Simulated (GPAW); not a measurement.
**O K ELNES/XANES of Ca3GeO (Pm-3m) from DFT**

Aim: the near-edge shape at the O K edge of Ca3GeO (Pm-3m), and what the core hole does to it.

Method: X-ray absorption from dipole matrix elements to empty bands, plane-wave PAW LDA, in GPAW 26.7.0.

Most raw output is cut from this account.

### Step 1. Set-up

Symmetry: Pm-3m, No. 221, cubic system. The conventional cell has a = 4.728 Å, b = 4.728 Å, c = 4.728 Å, α = 90.00°, β = 90.00°, γ = 90.00°. Nearest to Ge lie 12 Ca at 3.34 Å. Nearest to Ca lie 2 O at 2.36 Å. Nearest to O lie 6 Ca at 2.36 Å. Farther neighbours and most contacts between anions are not listed.

Coordinates:

```xyz
5
Lattice="4.7280 0.0000 0.0000 0.0000 4.7280 0.0000 0.0000 0.0000 4.7280" Properties=species:S:1:pos:R:3 pbc="T T T"
Ge    0.0000    0.0000    0.0000
Ca    2.3640    0.0000    2.3640
Ca    0.0000    2.3640    2.3640
Ca    2.3640    2.3640    0.0000
O     2.3640    2.3640    2.3640
```

### Step 2. Ground state of the crystal

A plain self-consistent run shows whether there is a gap, which decides the set-up of the core-hole run.

Input file scf.py:

```python
import numpy as np
from ase import Atoms
from ase.parallel import parprint, paropen
from gpaw import GPAW, PW, FermiDirac, Mixer, MixerDif, setup_paths
from gpaw.test import gen
setup_paths.insert(0, '.')
gen('O', name='nch1s', xcname='LDA', corehole=(1, 0, 0), write_xml=True)
from gpaw.mpi import world
world.barrier()

atoms = Atoms('GeCa3O',
    cell=[[4.728, 0, 0],
     [0, 4.728, 0],
     [0, 0, 4.728]],
    scaled_positions=[[0, 0, 0],
     [0.5, 0, 0.5],
     [0, 0.5, 0.5],
     [0.5, 0.5, 0],
     [0.5, 0.5, 0.5]],
    pbc=True)
atoms.calc = calc = GPAW(legacy_gpaw=True, mode=PW(500, force_complex_dtype=True), xc='LDA', setups={4: 'nch1s'},
    kpts={'size': (5, 5, 5), 'gamma': True}, occupations=FermiDirac(0.05),
    charge=0, mixer=Mixer(0.1, 5, 50), maxiter=150,
    convergence={'density': 0.0001, 'eigenstates': 1e-6}, txt='scf.txt')
energy = atoms.get_potential_energy() + calc.get_reference_energy()
ef = calc.get_fermi_level()
out = dict(energy=energy, fermi=ef, forces=atoms.get_forces().tolist())
parprint(f'all-electron energy {energy:.4f} eV, Fermi level {ef:.4f} eV')
ev = np.array([[calc.get_eigenvalues(k, s) for k in range(len(calc.get_ibz_k_points()))] for s in range(calc.get_number_of_spins())])
out['homo'], out['lumo'], out['counts'] = ev[ev < ef].max(), ev[ev > ef].min(), sorted(set((ev < ef).sum((0, 2)).tolist()))
out['filled'] = (ev[:, 0] < ef).sum(1).tolist()
import json
with paropen('out.json', 'w') as f:
    json.dump(out, f)
```

Command:

```bash
$ OMP_NUM_THREADS=1 mpirun -n 4 gpaw python scf.py
```

Wall time 5.7 s (4 MPI ranks of Intel Xeon Platinum 8488C (Sapphire Rapids), shared host); peak memory 0.17 GiB; 21 s of CPU time.

The mesh shows no gap, so the system is treated as a metal and the core electron is put at the Fermi level (neutral cell).

### Step 3. Spectrum without a core hole, O atom 5

This cheap baseline ignores the attraction of the hole: it shows the absorber's empty states as they are in the ground state. The data set with a hole of occupation 0 only carries the core orbital.

The absorber has 6 Ca at 2.36 Å (octahedral, site symmetry m-3m).

Input file xas.py:

```python
import numpy as np
from ase import Atoms
from ase.parallel import parprint, paropen
from gpaw import GPAW, PW, FermiDirac, Mixer, MixerDif, setup_paths
from gpaw.test import gen
setup_paths.insert(0, '.')
gen('O', name='nch1s', xcname='LDA', corehole=(1, 0, 0), write_xml=True)
from gpaw.mpi import world
world.barrier()

atoms = Atoms('GeCa3O',
    cell=[[4.728, 0, 0],
     [0, 4.728, 0],
     [0, 0, 4.728]],
    scaled_positions=[[0, 0, 0],
     [0.5, 0, 0.5],
     [0, 0.5, 0.5],
     [0.5, 0.5, 0],
     [0.5, 0.5, 0.5]],
    pbc=True)
atoms.calc = calc = GPAW(legacy_gpaw=True, mode=PW(500, force_complex_dtype=True), xc='LDA', setups={4: 'nch1s'},
    kpts={'size': (7, 7, 7), 'gamma': True}, occupations=FermiDirac(0.1),
    charge=0, mixer=Mixer(0.1, 5, 50), maxiter=150,
    convergence={'density': 0.0001, 'eigenstates': 1e-6}, txt='scf.txt')
energy = atoms.get_potential_energy() + calc.get_reference_energy()
ef = calc.get_fermi_level()
out = dict(energy=energy, fermi=ef, forces=atoms.get_forces().tolist())
parprint(f'all-electron energy {energy:.4f} eV, Fermi level {ef:.4f} eV')
ev = np.array([[calc.get_eigenvalues(k, s) for k in range(len(calc.get_ibz_k_points()))] for s in range(calc.get_number_of_spins())])
out['homo'], out['lumo'], out['counts'] = ev[ev < ef].max(), ev[ev > ef].min(), sorted(set((ev < ef).sum((0, 2)).tolist()))
out['filled'] = (ev[:, 0] < ef).sum(1).tolist()

from ase.units import Ha
from gpaw.xas import dipole_matrix_elements
nb = int(calc.get_number_of_electrons() / 2) + 66
top, nb = nb, nb + 8 + nb // 12
nscf = calc.fixed_density(kpts={'size': (7, 7, 7), 'gamma': True}, nbands=nb,
    convergence={'bands': top, 'eigenstates': 5e-3}, maxiter=60, txt='nscf.txt')
cell = atoms.cell.array
ops = [cell.T @ U.T @ np.linalg.inv(cell.T) for U in nscf.wfs.kd.symmetry.op_scc]
E = np.arange(-25, 34, 0.1)
fwhm = np.interp(E, [4, 25], [0.9, 3.5])
Y, X, zero, highest = 0, 0, 1e9, 1e9
for spin in range(nscf.get_number_of_spins()):
    wfs = nscf.wfs
    mine = wfs.bd.get_slice()  # this rank's bands
    A = dipole_matrix_elements(wfs.setups[4])
    eps = np.zeros((wfs.kd.nibzkpts, nb))
    d = np.zeros((3, A.shape[1], wfs.kd.nibzkpts, nb), complex)
    for kpt in wfs.kpt_u:
        if kpt.s == spin and 4 in kpt.P_ani:
            eps[kpt.k, mine] = kpt.eps_n * Ha
            d[:, :, kpt.k, mine] = (kpt.weight * wfs.nspins / 2) ** 0.5 * np.inner(A, kpt.P_ani[4])
    world.sum(eps)
    world.sum(d)
    T = np.einsum('amkn,bmkn->abkn', d, d.conj()).real
    T = sum(np.einsum('ai,ijkn,bj->abkn', R, T, R) for R in ops) / len(ops)
    empty = eps > ef
    zero, highest = min(zero, eps[empty].min()), min(highest, eps[:, top - 1].min())
    lines = [(eps, T, empty)] if spin == 0 else lines + [(eps, T, empty)]
for eps, T, empty in lines:
    f = np.einsum('aakn->akn', T).reshape(3, -1)
    x = eps.ravel() - zero
    w = np.interp(x, E, fwhm) / 2.35482
    g = np.exp(-0.5 * ((E[:, None] - x) / w) ** 2) / (w * (2 * np.pi) ** 0.5)
    Y = Y + (f * empty.ravel()) @ g.T
    X = X + (f * ~empty.ravel()) @ g.T
out.update(E=E.round(2).tolist(), xas=Y.tolist(), xes=X.tolist(), zero=zero, valid=highest - zero, nk=len(eps), nb=nb)
for i in range(0, len(E), 10):
    parprint(f'{E[i]:7.2f}', *(f'{v:10.3e}' for v in Y[:, i]))
import json
with paropen('out.json', 'w') as f:
    json.dump(out, f)
```

Command:

```bash
$ OMP_NUM_THREADS=1 mpirun -n 4 gpaw python xas.py
```

Elapsed: 14 s, on 4 MPI ranks; peak memory 0.26 GiB; 57 s of CPU time.

The O K spectrum, O atom 5, no core hole (energy from the lowest empty level; intensity scaled to a mean of 1 over the first 20 eV):

```csv
E (eV),intensity
-2.0,0.00
-1.5,0.00
-1.0,0.00
-0.5,0.00
0.0,0.01
0.5,0.12
1.0,0.69
1.5,1.45
2.0,1.49
2.5,1.14
3.0,1.10
3.5,0.99
4.0,0.82
4.5,1.42
5.0,2.50
5.5,3.00
6.0,2.53
6.5,1.78
7.0,1.29
7.5,1.43
8.0,1.63
8.5,1.29
9.0,0.74
9.5,0.44
10.0,0.39
10.5,0.42
11.0,0.45
11.5,0.48
12.0,0.54
12.5,0.61
13.0,0.69
13.5,0.77
14.0,0.85
14.5,0.92
15.0,0.94
15.5,0.91
16.0,0.84
16.5,0.75
17.0,0.69
17.5,0.66
18.0,0.66
18.5,0.67
19.0,0.69
19.5,0.70
20.0,0.72
20.5,0.76
21.0,0.82
21.5,0.87
22.0,0.90
22.5,0.91
23.0,0.91
23.5,0.92
24.0,0.92
24.5,0.93
25.0,0.93
25.5,0.92
26.0,0.90
26.5,0.88
```

Main maxima below 24 eV (height): 1.8 eV (1.56), 5.5 eV (3.00), 8.0 eV (1.63) and 14.9 eV (0.94). A K edge sees empty p states on the absorber.

The same matrix elements for filled bands give the O K emission of O atom 5 (ground-state approximation; energy from the lowest empty level, largest value 1):

```csv
E (eV),emission
-24.00,0.00
-23.25,0.00
-22.50,0.00
-21.75,0.00
-21.00,0.00
-20.25,0.00
-19.50,0.00
-18.75,0.00
-18.00,0.00
-17.25,0.00
-16.50,0.00
-15.75,0.00
-15.00,0.00
-14.25,0.00
-13.50,0.00
-12.75,0.00
-12.00,0.00
-11.25,0.00
-10.50,0.00
-9.75,0.00
-9.00,0.00
-8.25,0.00
-7.50,0.00
-6.75,0.00
-6.00,0.23
-5.25,0.93
-4.50,0.72
-3.75,0.06
-3.00,0.01
-2.25,0.03
-1.50,0.02
-0.75,0.01
0.00,0.00
0.75,0.00
1.50,0.00
2.25,0.00
3.00,0.00
```

Emission maxima: -5.0 eV (1.00).

### Step 4. Reference energy of the supercell

The photon energy needs a difference of total energies, so the cell and mesh of the coming hole run are first run without a hole.

scf.py, as its differences from that of step 2:

```diff
@@ -10,14 +10,19 @@
 
-atoms = Atoms('GeCa3O',
-    cell=[[4.728, 0, 0],
-     [0, 4.728, 0],
-     [0, 0, 4.728]],
+atoms = Atoms('Ge2Ca6O2',
+    cell=[[4.728, 0, 4.728],
+     [0, 4.728, 4.728],
+     [-4.728, 0, 4.728]],
     scaled_positions=[[0, 0, 0],
      [0.5, 0, 0.5],
+     [0.5, 0, 0],
+     [0, 0, 0.5],
+     [0, 0.5, 0],
+     [0.5, 0.5, 0.5],
      [0, 0.5, 0.5],
      [0.5, 0.5, 0],
-     [0.5, 0.5, 0.5]],
+     [0.25, 0.5, 0.75],
+     [0.75, 0.5, 0.25]],
     pbc=True)
-atoms.calc = calc = GPAW(legacy_gpaw=True, mode=PW(500, force_complex_dtype=True), xc='LDA', setups={4: 'nch1s'},
-    kpts={'size': (5, 5, 5), 'gamma': True}, occupations=FermiDirac(0.05),
+atoms.calc = calc = GPAW(legacy_gpaw=True, mode=PW(500, force_complex_dtype=True), xc='LDA', setups={8: 'nch1s'},
+    kpts={'size': (5, 5, 5), 'gamma': True}, occupations=FermiDirac(0.1),
     charge=0, mixer=Mixer(0.1, 5, 50), maxiter=150,
```

Command:

```bash
$ OMP_NUM_THREADS=1 mpirun -n 4 gpaw python scf.py
```

The job ended after 16 s (4 MPI ranks; peak memory 0.23 GiB; 64 s of CPU time).

Reference energy: -228942.082 eV with the cores included.

### Step 5. Spectrum with XCH, O atom 5

The holes are 6.7 Å apart. In GPAW the data set carries the hole's charge, so charge=0 means a charged cell and charge=-1 a neutral one. The excited electron is kept in the cell, where it fills the lowest empty states and screens the hole. After the field has converged, empty bands are computed with the density fixed and the dipole matrix elements are summed.

xas.py, as its differences from that of step 3:

```diff
@@ -6,3 +6,3 @@
 setup_paths.insert(0, '.')
-gen('O', name='nch1s', xcname='LDA', corehole=(1, 0, 0), write_xml=True)
+gen('O', name='fch1s', xcname='LDA', corehole=(1, 0, 1), write_xml=True)
 from gpaw.mpi import world
@@ -10,15 +10,20 @@
 
-atoms = Atoms('GeCa3O',
-    cell=[[4.728, 0, 0],
-     [0, 4.728, 0],
-     [0, 0, 4.728]],
+atoms = Atoms('Ge2Ca6O2',
+    cell=[[4.728, 0, 4.728],
+     [0, 4.728, 4.728],
+     [-4.728, 0, 4.728]],
     scaled_positions=[[0, 0, 0],
      [0.5, 0, 0.5],
+     [0.5, 0, 0],
+     [0, 0, 0.5],
+     [0, 0.5, 0],
+     [0.5, 0.5, 0.5],
      [0, 0.5, 0.5],
      [0.5, 0.5, 0],
-     [0.5, 0.5, 0.5]],
+     [0.25, 0.5, 0.75],
+     [0.75, 0.5, 0.25]],
     pbc=True)
-atoms.calc = calc = GPAW(legacy_gpaw=True, mode=PW(500, force_complex_dtype=True), xc='LDA', setups={4: 'nch1s'},
-    kpts={'size': (7, 7, 7), 'gamma': True}, occupations=FermiDirac(0.1),
-    charge=0, mixer=Mixer(0.1, 5, 50), maxiter=150,
+atoms.calc = calc = GPAW(legacy_gpaw=True, mode=PW(500, force_complex_dtype=True), xc='LDA', setups={8: 'fch1s'},
+    kpts={'size': (5, 5, 5), 'gamma': True}, occupations=FermiDirac(0.1),
+    charge=-1, mixer=Mixer(0.1, 5, 50), maxiter=150,
     convergence={'density': 0.0001, 'eigenstates': 1e-6}, txt='scf.txt')
@@ -34,3 +39,3 @@
 from gpaw.xas import dipole_matrix_elements
-nb = int(calc.get_number_of_electrons() / 2) + 66
+nb = int(calc.get_number_of_electrons() / 2) + 128
 top, nb = nb, nb + 8 + nb // 12
@@ -40,3 +45,3 @@
 ops = [cell.T @ U.T @ np.linalg.inv(cell.T) for U in nscf.wfs.kd.symmetry.op_scc]
-E = np.arange(-25, 34, 0.1)
+E = np.arange(-6, 34, 0.1)
 fwhm = np.interp(E, [4, 25], [0.9, 3.5])
@@ -46,3 +51,3 @@
     mine = wfs.bd.get_slice()  # this rank's bands
-    A = dipole_matrix_elements(wfs.setups[4])
+    A = dipole_matrix_elements(wfs.setups[8])
     eps = np.zeros((wfs.kd.nibzkpts, nb))
@@ -50,5 +55,5 @@
     for kpt in wfs.kpt_u:
-        if kpt.s == spin and 4 in kpt.P_ani:
+        if kpt.s == spin and 8 in kpt.P_ani:
             eps[kpt.k, mine] = kpt.eps_n * Ha
-            d[:, :, kpt.k, mine] = (kpt.weight * wfs.nspins / 2) ** 0.5 * np.inner(A, kpt.P_ani[4])
+            d[:, :, kpt.k, mine] = (kpt.weight * wfs.nspins / 2) ** 0.5 * np.inner(A, kpt.P_ani[8])
     world.sum(eps)
```

Command:

```bash
$ OMP_NUM_THREADS=1 mpirun -n 4 gpaw python xas.py
```

The job ended after 80 s (4 MPI ranks; peak memory 0.42 GiB; 5.3 min of CPU time).

The O K spectrum, O atom 5, excited-electron core hole (neutral cell) (energy from the lowest empty level; intensity scaled to a mean of 1 over the first 20 eV):

```csv
E (eV),intensity
-2.0,0.00
-1.0,0.00
0.0,0.70
1.0,1.90
2.0,1.22
3.0,1.10
4.0,2.90
5.0,1.78
6.0,0.65
7.0,1.18
8.0,0.44
9.0,0.29
10.0,0.46
11.0,0.59
12.0,0.71
13.0,0.90
14.0,1.01
15.0,0.92
16.0,0.78
17.0,0.71
18.0,0.72
19.0,0.81
20.0,0.98
21.0,1.08
22.0,1.07
23.0,1.04
24.0,0.98
25.0,0.90
26.0,0.86
27.0,0.84
```

Main maxima below 24 eV (height): 0.8 eV (1.96), 3.9 eV (2.90), 6.9 eV (1.19), 14.0 eV (1.01) and 21.2 eV (1.09). 

The total-energy difference is 535.37 eV. One term is added: -8.83 eV, since the hole is spin-paired here and a spin-polarised one costs that much less in the free atom (computed apart). The photon energy is then 526.54 eV. The functional leaves an error in such absolute values: in the free atom LDA prices this hole 4.1 eV below PBE (computed apart), and PBE is itself good to a few eV.

### Step 6. Cell without a hole, the energy reference

The cell changes for the next run, so it gets a reference energy of its own.

scf.py, as its differences from that of step 4:

```diff
@@ -10,18 +10,13 @@
 
-atoms = Atoms('Ge2Ca6O2',
-    cell=[[4.728, 0, 4.728],
-     [0, 4.728, 4.728],
-     [-4.728, 0, 4.728]],
+atoms = Atoms('GeCa3O',
+    cell=[[4.728, 0, 0],
+     [0, 4.728, 0],
+     [0, 0, 4.728]],
     scaled_positions=[[0, 0, 0],
      [0.5, 0, 0.5],
-     [0.5, 0, 0],
-     [0, 0, 0.5],
-     [0, 0.5, 0],
-     [0.5, 0.5, 0.5],
      [0, 0.5, 0.5],
      [0.5, 0.5, 0],
-     [0.25, 0.5, 0.75],
-     [0.75, 0.5, 0.25]],
+     [0.5, 0.5, 0.5]],
     pbc=True)
-atoms.calc = calc = GPAW(legacy_gpaw=True, mode=PW(500, force_complex_dtype=True), xc='LDA', setups={8: 'nch1s'},
+atoms.calc = calc = GPAW(legacy_gpaw=True, mode=PW(500, force_complex_dtype=True), xc='LDA', setups={4: 'nch1s'},
     kpts={'size': (5, 5, 5), 'gamma': True}, occupations=FermiDirac(0.1),
```

Command:

```bash
$ OMP_NUM_THREADS=1 mpirun -n 4 gpaw python scf.py
```

The job ended after 5.4 s (4 MPI ranks; peak memory 0.18 GiB).

Reference energy: -114471.018 eV with the cores included.

### Step 7. Spectrum with XCH, O atom 5

A smaller cell brings the holes closer; here they are 4.7 Å apart.

Changed against the first core-hole run: supercell atoms from 10 to 5.

xas.py, as its differences from that of step 5:

```diff
@@ -10,18 +10,13 @@
 
-atoms = Atoms('Ge2Ca6O2',
-    cell=[[4.728, 0, 4.728],
-     [0, 4.728, 4.728],
-     [-4.728, 0, 4.728]],
+atoms = Atoms('GeCa3O',
+    cell=[[4.728, 0, 0],
+     [0, 4.728, 0],
+     [0, 0, 4.728]],
     scaled_positions=[[0, 0, 0],
      [0.5, 0, 0.5],
-     [0.5, 0, 0],
-     [0, 0, 0.5],
-     [0, 0.5, 0],
-     [0.5, 0.5, 0.5],
      [0, 0.5, 0.5],
      [0.5, 0.5, 0],
-     [0.25, 0.5, 0.75],
-     [0.75, 0.5, 0.25]],
+     [0.5, 0.5, 0.5]],
     pbc=True)
-atoms.calc = calc = GPAW(legacy_gpaw=True, mode=PW(500, force_complex_dtype=True), xc='LDA', setups={8: 'fch1s'},
+atoms.calc = calc = GPAW(legacy_gpaw=True, mode=PW(500, force_complex_dtype=True), xc='LDA', setups={4: 'fch1s'},
     kpts={'size': (5, 5, 5), 'gamma': True}, occupations=FermiDirac(0.1),
@@ -39,3 +34,3 @@
 from gpaw.xas import dipole_matrix_elements
-nb = int(calc.get_number_of_electrons() / 2) + 128
+nb = int(calc.get_number_of_electrons() / 2) + 66
 top, nb = nb, nb + 8 + nb // 12
@@ -51,3 +46,3 @@
     mine = wfs.bd.get_slice()  # this rank's bands
-    A = dipole_matrix_elements(wfs.setups[8])
+    A = dipole_matrix_elements(wfs.setups[4])
     eps = np.zeros((wfs.kd.nibzkpts, nb))
@@ -55,5 +50,5 @@
     for kpt in wfs.kpt_u:
-        if kpt.s == spin and 8 in kpt.P_ani:
+        if kpt.s == spin and 4 in kpt.P_ani:
             eps[kpt.k, mine] = kpt.eps_n * Ha
-            d[:, :, kpt.k, mine] = (kpt.weight * wfs.nspins / 2) ** 0.5 * np.inner(A, kpt.P_ani[8])
+            d[:, :, kpt.k, mine] = (kpt.weight * wfs.nspins / 2) ** 0.5 * np.inner(A, kpt.P_ani[4])
     world.sum(eps)
```

Command:

```bash
$ OMP_NUM_THREADS=1 mpirun -n 4 gpaw python xas.py
```

It took 15 s on 4 MPI ranks; peak memory 0.24 GiB; 60 s of CPU time.

```csv
E (eV),first run,this run
-2.0,0.00,0.00
-1.0,0.00,0.01
0.0,0.70,1.01
1.0,1.90,1.50
2.0,1.22,0.83
3.0,1.10,1.78
4.0,2.90,3.79
5.0,1.78,0.45
6.0,0.65,0.72
7.0,1.18,0.99
8.0,0.44,0.32
9.0,0.29,0.33
10.0,0.46,0.46
11.0,0.59,0.68
12.0,0.71,0.94
13.0,0.90,1.08
14.0,1.01,0.95
15.0,0.92,0.80
16.0,0.78,0.71
17.0,0.71,0.73
18.0,0.72,0.78
19.0,0.81,0.90
20.0,0.98,1.06
21.0,1.08,1.10
22.0,1.07,1.03
23.0,1.04,0.98
24.0,0.98,0.93
25.0,0.90,0.87
```

Against the first run the r.m.s. difference is 32 %. The highest intensity below 16 eV goes from 3.9 eV (2.90) to 3.8 eV (4.07).

The photon energy of the zero moves by +0.09 eV.

### Step 8. What the core hole does

Both curves are counted from their own zero, so only the shift of weight within the empty states shows.

```csv
E (eV),no hole,XCH
-2.0,0.00,0.00
-1.0,0.00,0.00
0.0,0.01,0.70
1.0,0.69,1.90
2.0,1.49,1.22
3.0,1.10,1.10
4.0,0.82,2.90
5.0,2.50,1.78
6.0,2.53,0.65
7.0,1.29,1.18
8.0,1.63,0.44
9.0,0.74,0.29
10.0,0.39,0.46
11.0,0.45,0.59
12.0,0.54,0.71
13.0,0.69,0.90
14.0,0.85,1.01
15.0,0.94,0.92
16.0,0.84,0.78
17.0,0.69,0.71
18.0,0.66,0.72
19.0,0.69,0.81
20.0,0.72,0.98
21.0,0.82,1.08
22.0,0.90,1.07
23.0,0.91,1.04
24.0,0.92,0.98
25.0,0.93,0.90
26.0,0.90,0.86
```

With each curve scaled to its own mean, the area from −2 to 6 eV with the hole is 9.8 against 8.0, and the centre of weight from −1 to 20 eV moves by -0.4 eV: the hole pulls the absorber's empty states down.

### Step 9. Outcome

| Item | Value |
| --- | --- |
| absorber and edge | O K, atom 5 of the ground-state input (counted from 1) |
| surroundings | 6 Ca at 2.36 Å (octahedral, site symmetry m-3m) |
| highest intensity below 16 eV | 3.9 eV above the zero, height 2.90 |
| photon energy of the zero, with the added terms | 526.5 eV (raw 535.4 eV; LDA puts this hole about 4 eV below PBE, itself good to a few eV) |

What this shows: The O K edge of atom 5, with 6 Ca at 2.36 Å (octahedral, site symmetry m-3m), has its highest intensity of the first 16 eV at 3.9 eV above the zero, near 530 eV in photon energy (LDA puts this hole about 4 eV below PBE, itself good to a few eV), 2.9 times the mean level of the first 20 eV (Gaussian full width 0.9 eV up to 4 eV, rising linearly to 3.5 eV at 25 eV). With each curve scaled to its own mean, the area from −2 to 6 eV with the hole is 9.8 against 8.0, and the centre of weight from −1 to 20 eV moves by -0.4 eV: the hole pulls the absorber's empty states down. Changing the supercell atoms from 10 to 5 alters the shape by 32 % r.m.s., so the choice matters here. The unit cell's mesh shows no gap over 0.35 eV. That is right for a metallic compound; for a small-gap or correlated insulator it would be the fault of the functional or of the assumed magnetic order, and the hole would be screened too well. The structure is a published determination, not relaxed.

[Logs are printed without paths, hosts, clocks, repeated set-up lines and the standing remarks that a program may print on its own settings, such as how far it seeks lower states.]

[Hosts, paths, dates, database ids (printed as entryN), source tags and the programs' standing remarks are cut or masked in the printed files.]

[Lists of maxima count a maximum above −3 eV only where it reaches 4 % of the highest in the window and stands out from its surroundings by 2 % of it (1.5 % where it reaches 55 %); shoulders and weaker maxima are passed over, and of the rest the first, up to two pre-edge ones and the few strongest are named.]
